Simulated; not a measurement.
Computed results, one entry a study.

### I-4 (COD entry) Al2CdS4, size series (112 atoms) in motion

The cell holds 112 atoms: 32 Al, 16 Cd and 64 S. Its edges and angles: a = 11.128 Å, b = 11.128 Å, c = 20.640 Å, α = 90.0°, β = 90.0°, γ = 90.0°. It derives from Al2CdS4 (I-4, COD entry), repeated 2×2×2. I-4 (COD entry) Al2CdS4 (cell 5.564, 5.564, 10.32, 90, 90, 90), 2 x 2 x 2 conventional cells; every coordinate displaced by a Gaussian of 0.08 A.

| Property | Result |
| --- | --- |
| method | Kohn-Sham DFT, PBE, PAW (set soft_2), plane waves |
| program | unnamed code |
| settings of one run | cutoff 420 eV, 1×1×1 k-mesh, Fermi-Dirac occupations, smearing width 0.025 eV |
| cost | 2 runs, 7.7 min in all on 8 threads of Intel Xeon 6975P-C (Granite Rapids), shared host (the runs of this entry) |
| notes | One k-point samples the zone, so gaps and level spacings can miss the band edges. The run spans 0.20 ps, too short for its means to be equilibrium values. The pressure of a single frame lacks the kinetic term, about 0.28 GPa here. |
| mean temperature, second half | 467.6 K |
| temperature swing, second half | 103.9 K |
| slope of the conserved energy against time, by least squares | -0.9064 meV/atom/ps |
| free energy per atom | -1849.1786 eV/atom |
| density | 3.063 g/cm³ |
| pressure | 0.7882 GPa |
| r.m.s. force component | 0.6042 eV/Å |
| spacing of highest filled and lowest empty level | 2.593 eV |
| wall time of the 2 DFT runs | 7.7 min |

Over the second half of 202 fs the temperature averages 468 K with swings of 104 K r.m.s. The conserved energy stays within 0.45 meV/atom, peak to peak. The mean temperature of 468 K lies well off the 300 K of the input, so the thermostat hasn't yet brought the run to equilibrium.

[Hosts, paths, dates, database ids (printed as entryN), source tags and the programs' standing remarks are cut or masked in the printed files.]
